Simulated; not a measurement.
# V_N (+1) in a 210-atom cell of Si3N4 (P6_3/m), part 2 of 2

One charge state (+1) of a vacancy in Si3N4 (P6_3/m), run in a cell of 210 host atoms with 1 N taken out.

Plane-wave PAW DFT, PBEsol and HSE06; relaxation and single points of a defect supercell at fixed charge in a uniform background.

So far. Step 4 (Single point): Under PBEsol at one point at (¼, ¼, ¼), the highest filled state is spread over 53 of 209 atoms, and the lowest empty one, 2.49 eV above it, is spread over 7 of 209 atoms.

**6. Single point on the relaxed structure, HSE06**

Level of this step: plane-wave PAW DFT, HSE06; single point of a supercell at fixed charge in a uniform background; PAW set soft_1.

Exact exchange opens the gap and lessens the self-interaction that spreads bound carriers; this run is a single point, since a relaxation would cost many times more. This run also reports how far each state near the gap is spread.

The sampling is now the zone centre alone.

qp1.hyb/input.yaml

```yaml
crystal:
  checkpoint: "../qp1.relax.run"
  host: checkpoint
total_charge: 1
basis:
  ecutwfc: 420
  xc_grid: 2
hamiltonian:
  xc: hse06
  pseudopotentials: { kind: paw, paw: { folder: soft_1 } }
kpoints:
  mp_grid: { grid: [1, 1, 1] }
scf:
  occupations: { method: fixed }
  max_iter: 60
output:
  forces: true
  charged_corrections:
    epsilon: [4.29, 4.29, 4.37]
    static_epsilon: [8.29, 8.29, 8.25]
    defect_position: [0.576408, 0.453209, 0.55]
  eigenvalues: true
  eigenstates: { localisation: true }
checkpoint:
  read: "../qp1.relax.run"
  write: "../qp1.hyb.run"
  compress: false
  write_wavefunctions: false
  write_every: 100000
```

Run with:

```
$ dft run input.yaml --threads 32 --pin off --max-ram 84787MiB --backend cuda --events-out ev --progress --plain --runs-dir out --max-vram 78GiB
```

Numbers of over 12 decimals in the logs are rounded to 6 here.

What it wrote:

```text
[...]
Warning: checkpoint.read: hamiltonian.xc differs: saved pbesol, current hse06; the SCF iterates under this deck's functional from the saved state
[...]
davidson cushion auto → on  (no smearing: the cushion is to keep the highest requested band from converging to the state above it; pin scf.eigensolver.cushion to override)
[...]
Crystal: 209 atoms, lattice volume = 2197.712 Å³
Basis set: ecut = 420 eV, 42889 PW (Γ), exchange–correlation on 180×180×200 points (8 copies of the dense FFT grid, shifted against one another)
Bands: 686, of which v1, the nominal top of the filled ones, is band 477 counted from 1 (476 counted from 0)
Symmetry: 1 space group operations
[...]
k-points: 1
[...]
SCF iter   5: F=-103147.661895 eV  HF=-103147.662157 eV  |Δ(HF+E_count)|=   8.42e-4  Δρ=9.40e-5  dr2=3.22e-4  Hψ=1831
[...]
hybrid outer 2: dexx = +2.430e-6 eV, tail = 1.06e-7 eV, Δε = 1.15e-3 eV (about 2.98e-5 eV left of the loop's levels), ΔF = 1.30e-2 eV/Å (tail 1.05e-3)
[...]
SCF 4 converged in 2 iterations: F = -103196.964898 eV  dr2 = 9.74e-9
[...]
hybrid SCF converged: 3 outer / 13 inner (+5 warm-up), last move |dexx| = 1.74e-9 eV, tail = 2.02e-8 eV
Stability not checked: this state was not tested for a lower state beside it, because the functional holds exact exchange (a hybrid, or Hartree-Fock), whose exchange loop this test does not read (fock_operator; see scf.lower_state_search)
Free energy (F): -103196.964898 eV
[...]
Internal energy: -103196.964898 eV  (E = F + TS)
E sigma→0 (E₀):  -103196.964898 eV
Fermi energy:    7.253435 eV
[...]
--- Forces (eV/Å), atoms counted from 1 ---
  atom   1  Si    -0.03334376    -0.02390999    -0.00220505
  atom   2  Si    -0.03884212    -0.02339561    -0.00388834
  [... 4 atoms left out ...]
  [... 203 more lines of this table ...]
  max |Σ_I F_I| component: 1.90e-5 eV/Å
[...]
--- Band table (eV) ---
[...]
```

Elapsed: 17 s, on 1 × NVIDIA GB200 with 32 threads of Arm Neoverse V2, shared host; peak memory 3.1 GiB; 62 s of CPU time.

Under HSE06 at the zone centre alone the largest force component on this structure is 0.32 eV/Å, so it isn't at rest in these settings.

Under HSE06 at the zone centre alone, the highest filled state is spread over 89 of 209 atoms, and the lowest empty one, 3.56 eV above it, is spread over 6 of 209 atoms.

**7. Single point on the relaxed structure**

Exact exchange opens the gap and lessens the self-interaction that spreads bound carriers; this run is a single point, since a relaxation would cost many times more.

The sampling is now one point at (¼, ¼, ¼).

qp1.hybq/input.yaml, as its differences from qp1.hyb/input.yaml of step 6:

```diff
@@ -11,3 +11,3 @@
 kpoints:
-  mp_grid: { grid: [1, 1, 1] }
+  mp_grid: { grid: [1, 1, 1], shift: [0.25, 0.25, 0.25] }
 scf:
@@ -22,6 +22,5 @@
   eigenvalues: true
-  eigenstates: { localisation: true }
 checkpoint:
   read: "../qp1.relax.run"
-  write: "../qp1.hyb.run"
+  write: "../qp1.hybq.run"
   compress: false
```

What it wrote:

```text
[...]
Warning: kpoints.mp_grid.shift: disabling space-group detection — at a shift other than 0 and half a step a hybrid functional's run that is held to the crystal's symmetry can end above its lowest state, and by default nothing tells of it, so the full k-mesh [...]
[...]
Crystal: 209 atoms, lattice volume = 2197.712 Å³
Basis set: ecut = 420 eV, 42889 PW (Γ), exchange–correlation on 180×180×200 points (8 copies of the dense FFT grid, shifted against one another)
Bands: 686, of which v1, the nominal top of the filled ones, is band 477 counted from 1 (476 counted from 0)
Symmetry: 1 space group operations
k-points: 1
[...]
SCF iter   5: F=-103147.797227 eV  HF=-103147.797493 eV  |Δ(HF+E_count)|=   8.52e-4  Δρ=9.47e-5  dr2=3.25e-4  Hψ=1830
SCF 1 stopped early in 5 iterations: F = -103147.797227 eV  dr2 = 3.25e-4
[...]
hybrid outer 1: dexx = +3.500e-1 eV, tail = 2.46e-4 eV
[...]
SCF iter   1: F=—  HF=-103197.079710 eV  |Δ(HF+E_count)|=         —  Δρ=2.83e-5  dr2=3.40e-5  Hψ=1664
[...]
SCF iter   4: F=-103197.079707 eV  HF=-103197.079707 eV  |Δ(HF+E_count)|=   3.98e-8  Δρ=2.45e-6  dr2=4.28e-8  Hψ=1791
SCF 3 converged in 4 iterations: F = -103197.079707 eV  dr2 = 4.28e-8
[...]
SCF 4 converged in 2 iterations: F = -103197.079708 eV  dr2 = 1.05e-8
[...]
Free energy (F): -103197.079708 eV
[...]
Internal energy: -103197.079708 eV  (E = F + TS)
E sigma→0 (E₀):  -103197.079708 eV
Fermi energy:    7.042514 eV
[...]
--- Forces (eV/Å), atoms counted from 1 ---
  atom   1  Si    -0.03482332    -0.02717458    -0.00270199
  atom   2  Si    -0.03917000    -0.02557494    -0.00382380
  [... 4 atoms left out ...]
  [... 203 more lines of this table ...]
  max |Σ_I F_I| component: 1.38e-5 eV/Å
[...]
--- Band table (eV) ---
[...]
```

Run time: 27 s. Hardware: 1 × NVIDIA GB200 with 32 threads; peak memory 7 GiB; 2.2 min of CPU time.

Under HSE06 at one point at (¼, ¼, ¼) the largest force component on this structure is 0.31 eV/Å, so it isn't at rest in these settings. Filled and empty levels lie 3.74 eV apart, against 2.49 eV under PBEsol at the same k-points.

From the caveats of place-levels on the HSE06 run of this state at one point at (¼, ¼, ¼), each cut to its opening words:

- charge +1: how wide its charge is, is not read beside other atoms or cores, and a band state would take no correction

**8. What came out**

- charge: +1
- total moment: none, the run has no spin polarisation
- energy gained in the first finished relaxation of this state as set up: 5.18 eV, from the randomly displaced start
- largest displacement from the ideal sites (PBEsol): 0.08 Å
- atoms nearest to the centre (PBEsol): Si 1.73, Si 1.73, Si 1.82, N 2.76, N 2.78, N 2.78, N 2.78, N 2.78, N 2.83, N 2.83 Å
- correction by place-levels, image charge and alignment (HSE06): 0.14 eV
- highest filled state at the first k-point (PBEsol, one point at (¼, ¼, ¼)): spread over 53 of 209 atoms
- lowest empty state at the first k-point (PBEsol, one point at (¼, ¼, ¼)): 2.49 eV above it, spread over 7 of 209 atoms
- highest filled state at the first k-point (HSE06, zone centre alone): spread over 89 of 209 atoms
- lowest empty state at the first k-point (HSE06, zone centre alone): 3.56 eV above it, spread over 6 of 209 atoms

In words: At charge +1 the cell relaxes by 5.18 eV from its start (a figure that depends in part on that start) in its first finished relaxation; after the last one (PBEsol) atoms stand up to 0.08 Å from the ideal sites; at the first k-point (PBEsol, one point at (¼, ¼, ¼)) the highest filled state is spread over 53 of 209 atoms and the lowest empty one lies 2.49 eV above it. place-levels (HSE06) holds charge +1 at 0 μB, and puts (+1/0) at 2.49 eV above the valence top, with a gap of 5.78 eV. The energy fell by 5.183 eV from the randomly displaced start; against the sites as typed, Si98 ends farthest off, by 0.08 Å. Under HSE06 at the zone centre alone the largest force component on this structure is 0.32 eV/Å, so it isn't at rest in these settings. Limits (PBEsol results): one k-point off the zone centre stands for the whole zone; PBEsol makes the gap too small and tends to spread out bound carriers.

[Logs are printed without paths, hosts, clocks, repeated set-up lines and the standing remarks that a program may print on its own settings, such as how far it seeks lower states.]

[Hosts, paths, dates, database ids (printed as entryN), source tags and the programs' standing remarks are cut or masked in the printed files.]

[A defect's name tells the site on which it was built; relaxed atoms can leave that site.]

[For some hosts the program warned that the k-mesh of the response run may be too coarse for force constants and the static dielectric constant; such warnings are not shown here.]
